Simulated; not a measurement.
# Sr_i (8-fold void) in SrO (Fm-3m), charge +2, part 2 of 2

Aim: the structure, spin and electronic states of Sr_i (8-fold void) in SrO (Fm-3m) with charge +2. The model is a cell of 54 host atoms with 1 Sr put in.

Plane-wave PAW DFT, r2SCAN; relaxation and single points of a defect supercell at fixed charge in a uniform background.

So far: Set-up; Geometry, r2SCAN.

## 3. Single point on the relaxed structure

Level of this step: plane-wave PAW DFT, r2SCAN; single point of a charged defect supercell on the structure relaxed with r2SCAN; PAW set soft_1.

Defect states can disperse in a cell of this size, so the energy is taken again at a 2×2×2 shifted mesh, on the relaxed structure. This run also reports how far each state near the gap is spread.

The sampling is now a 2×2×2 shifted mesh.

File qp2.point/input.yaml:

```yaml
crystal:
  checkpoint: "../qp2.relax.run"
  host: checkpoint
total_charge: 2
basis:
  ecutwfc: 500
  xc_grid: 2
hamiltonian:
  xc: r2scan
  pseudopotentials: { kind: paw, paw: { folder: soft_1 } }
kpoints:
  mp_grid: { grid: [2, 2, 2], shift: [0.5, 0.5, 0.5] }
scf:
  occupations: { method: fermi_dirac, width: 0.01 }
  max_iter: 80
output:
  forces: true
  eigenvalues: true
  charged_corrections:
    epsilon: 3.86
    static_epsilon: 21.43
    defect_position: [0.25, 0.25, 0.916667]
  eigenstates: { localisation: true }
  populations: true
checkpoint:
  read: "../qp2.relax.run"
  write: "../qp2.point.run"
  compress: false
  write_wavefunctions: false
  write_every: 100000
```

Command:

```bash
> dft run input.yaml --threads 8 --pin off --max-ram 15073MiB --backend cpu --events-out ev --progress --plain --runs-dir out
```

Numbers of over 12 decimals in the logs are rounded to 6 here.

Output:

```text
[...]
crystal.checkpoint: the structure is that of <dir>, a `relax` run, at its step 7: its result, under r2scan at a charge of 2 e; 55 atoms read, 0 with a starting moment; crystal.structure_sha256 for this input is
[...]
Crystal: 55 atoms, lattice volume = 927.516 Å³
Basis set: ecut = 500 eV, 23505 PW (Γ), exchange–correlation on 160×160×160 points (8 copies of the dense FFT grid, shifted against one another)
Bands: 275, of which v1, the nominal top of the filled ones, is band 220 counted from 1 (219 counted from 0)
Symmetry: 1 space group operations
[...]
k-points: 4 of 8 (time reversal used)
[...]
Stability of the state it starts from, as read at its close in the unpolarized treatment: not read negative (Ritz values of 1 − χ₀K, real part plus size of imaginary part, from 1.0 to 1.0, by its mixing steps under no symmetry)
[...]
SCF iter   1: F=—  HF=-115002.385448 eV  |F-HF|=—  |Δ(HF+E_count)|=         —  Δρ=4.58e-4  dr2=2.05e-3  dr2_τ=1.07e-4  ethr=2.23e-7  ⟨swp⟩=11.5  Hψ=11180  notcnv=0  defer=13
eigensolver tolerance schedule calibrated: the retry pair's looser diagonalisation under-reported the residual by θ = 0.52 (0.13/decade); [...]
[...]
SCF iter   2: F=—  HF=-115002.385022 eV  |F-HF|=—  |Δ(HF+E_count)|=   4.27e-4  Δρ=2.25e-4  dr2=2.21e-4  dr2_τ=8.17e-5  ethr=2.23e-7  ⟨swp⟩=2.0  Hψ=1982  notcnv=0  defer=12
[...]
SCF iter   6: F=-115002.386772 eV  HF=-115002.386772 eV  |F-HF|=2.60e-9  |Δ(HF+E_count)|=   1.20e-7  Δρ=1.89e-6  dr2=2.08e-8  dr2_τ=4.41e-9  ethr=1.44e-11  ⟨swp⟩=14.2  Hψ=7370  notcnv=0
SCF 1 converged in 6 iterations: F = -115002.386772 eV  dr2 = 2.08e-8
[...]
SCF converged after 6 iterations
Free energy (F): -115002.386772 eV
[...]
Internal energy: -115002.386772 eV  (E = F + TS)
E sigma→0 (E₀):  -115002.386772 eV
Fermi energy:    9.850421 eV
[...]
--- Forces (eV/Å), atoms counted from 1 ---
  atom   1  Sr    -0.00811312    -0.00947156     0.00768609
  atom   2  O      0.00072474    -0.00015394    -0.00745315
  [... 2 atoms left out ...]
  atom   5  Sr     0.01217161     0.01021355     0.01240290
  [... 2 atoms left out ...]
  atom   8  O      0.00608381    -0.01518424    -0.01460675
  [... 2 atoms left out ...]
  atom  11  Sr    -0.00962576     0.00571641    -0.01190694
  [... 8 atoms left out ...]
  atom  20  O     -0.01587029     0.00611388    -0.01399030
  [... 2 atoms left out ...]
  atom  23  Sr     0.00726347    -0.00987254    -0.01162561
  [... 2 atoms left out ...]
  atom  26  O      0.00800406     0.00880578     0.00783892
  [... 3 atoms left out ...]
  atom  30  O     -0.01586231    -0.01439953     0.00527320
  [... 4 atoms left out ...]
  atom  35  Sr     0.00715351    -0.00177154     0.00447142
  [... 19 atoms left out ...]
  atom  55  Sr     0.01457985     0.01329715     0.01410165
  max |Σ_I F_I| component: 1.01e-2 eV/Å
--- Charged-cell corrections in eV (Makov–Payne, q = +2.000 e, ε = 3.860 of the electrons, 21.430 with the ions) ---
[...]
E_corr1          = +2.209667  (monopole, q²α_M/2εL)
  F Makov-Payne    = n/a  (the rows are of the electrons' constant alone; dft place-levels tells what screens the charge)
[...]
--- Band table (eV) ---
[...]
[... further k-points left out ...]
--- Löwdin populations: 55 sites ---
  site symbol       q [e]
     0     Sr      8.2858
     1      O      7.3720
  [... 2 atoms left out ...]
     4     Sr      8.2849
  [... 2 atoms left out ...]
     7      O      7.3578
  [... 2 atoms left out ...]
    10     Sr      8.2857
  [... 8 atoms left out ...]
    19      O      7.3578
  [... 2 atoms left out ...]
    22     Sr      8.2858
  [... 2 atoms left out ...]
    25      O      7.3576
  [... 3 atoms left out ...]
    29      O      7.3578
  [... 4 atoms left out ...]
    34     Sr      8.3266
  [... 19 atoms left out ...]
    54     Sr      8.2234
  spilling = 0.018614 (of n_electrons = 440.000000)
```

It took 2.4 min on 8 threads of Arm Neoverse N1, shared host; peak memory 5.7 GiB.

The column dr2 measures how far the density is from self-consistency, as an energy; F and HF (Harris–Foulkes) agree once it is small.

Under r2SCAN at a 2×2×2 shifted mesh the largest force component on this structure is 0.02 eV/Å.

From eigenstates.tsv, first k-point; energies on the run's zero. The participation number counts the atoms that a state is spread over, of 55; bands count from 0.

```tsv
spin	band	energy (eV)	occupation	participation	largest share on	share
both	214	7.681	2.00	17.8	O16	0.10
both	215	7.725	2.00	10.0	O40	0.24
both	216	7.725	2.00	9.9	O16	0.25
both	217	7.766	2.00	9.6	O6	0.25
both	218	7.830	2.00	8.9	O6	0.24
both	219	7.830	2.00	8.9	O6	0.24
both	220	12.048	0.00	45.3	Sr55	0.04
both	221	12.049	0.00	45.3	Sr1	0.04
both	222	12.228	0.00	43.7	Sr5	0.05
both	223	12.517	0.00	41.6	Sr23	0.06
both	224	12.517	0.00	41.6	Sr1	0.05
```

Under r2SCAN at the first k-point of a 2×2×2 shifted mesh, the highest filled state is spread over 9 of 55 atoms, and the lowest empty one, 4.22 eV above it, is spread over 45 of 55 atoms.

Löwdin populations of the atoms near the centre, and their excess over far atoms of the same element, which can also hold differences between inequivalent host sites (the log counts sites from 0):

```tsv
atom	distance from the centre (Å)	electrons	excess
Sr55	0.01	8.223	-0.102
O20	2.27	7.358	-0.012
O30	2.27	7.358	-0.012
O26	2.27	7.358	-0.012
O8	2.28	7.358	-0.012
Sr23	2.71	8.286	-0.039
Sr5	2.72	8.285	-0.040
Sr1	2.72	8.286	-0.039
```

From the caveats of place-levels on the r2SCAN run of this state at a 2×2×2 shifted mesh, each cut to its opening words:

- charge +2: how wide its charge is, is not read beside other atoms or cores, and a band state would take no correction
- charge +2: its alignment with the host at atomic sites is doubtful: the mean over the far sites moves by -0.0975 eV from their farther parts to their nearer, more than [...]
- charge +2: its displacements don't fall off away from the defect: farther atoms stand 0.011 Å off the host's places

## 4. Summary of results

| Item | Value |
| --- | --- |
| charge | +2 |
| total moment | none, the run has no spin polarisation |
| energy gained in the first finished relaxation of this state as set up | 10.34 eV, from the start as set up |
| largest displacement from the places given at the start | 0.49 Å |
| neighbours of Sr55 | O 2.27, O 2.27, O 2.27, O 2.27, Sr 2.71, Sr 2.72, Sr 2.72, Sr 2.72 Å |
| highest filled state at the first k-point | spread over 9 of 55 atoms |
| lowest empty state at the first k-point | 4.22 eV above it, spread over 45 of 55 atoms |

In words: At charge +2 the cell relaxes by 10.34 eV from its start (a figure that depends in part on that start) in its first finished relaxation; after the last one (r2SCAN) atoms stand up to 0.49 Å from the places given at the start; at the first k-point the highest filled state is spread over 9 of 55 atoms and the lowest empty one lies 4.22 eV above it. place-levels (r2SCAN) holds charge +2 at 0 μB, and puts (+2/+1) at 3.66 eV above the valence top, with a gap of 3.80 eV. The energy fell by 10.345 eV from the randomly displaced start; against the sites as typed, Sr5 ends farthest off, by 0.49 Å, once the mean shift is taken out. Against a neutral run at the same places, place-levels reads the difference in charge as wide (3.17 Å where it is widest against the cell, wide from 1.55 Å); the carrier so read can be that of either run. What this leaves open: r2SCAN makes the gap too small and tends to spread out bound carriers.

[Logs are printed without paths, hosts, clocks, repeated set-up lines and the standing remarks that a program may print on its own settings, such as how far it seeks lower states.]

[Hosts, paths, dates, database ids (printed as entryN), source tags and the programs' standing remarks are cut or masked in the printed files.]

[A defect's name tells the site on which it was built; relaxed atoms can leave that site.]

[For some hosts the program warned that the k-mesh of the response run may be too coarse for force constants and the static dielectric constant; such warnings are not shown here.]
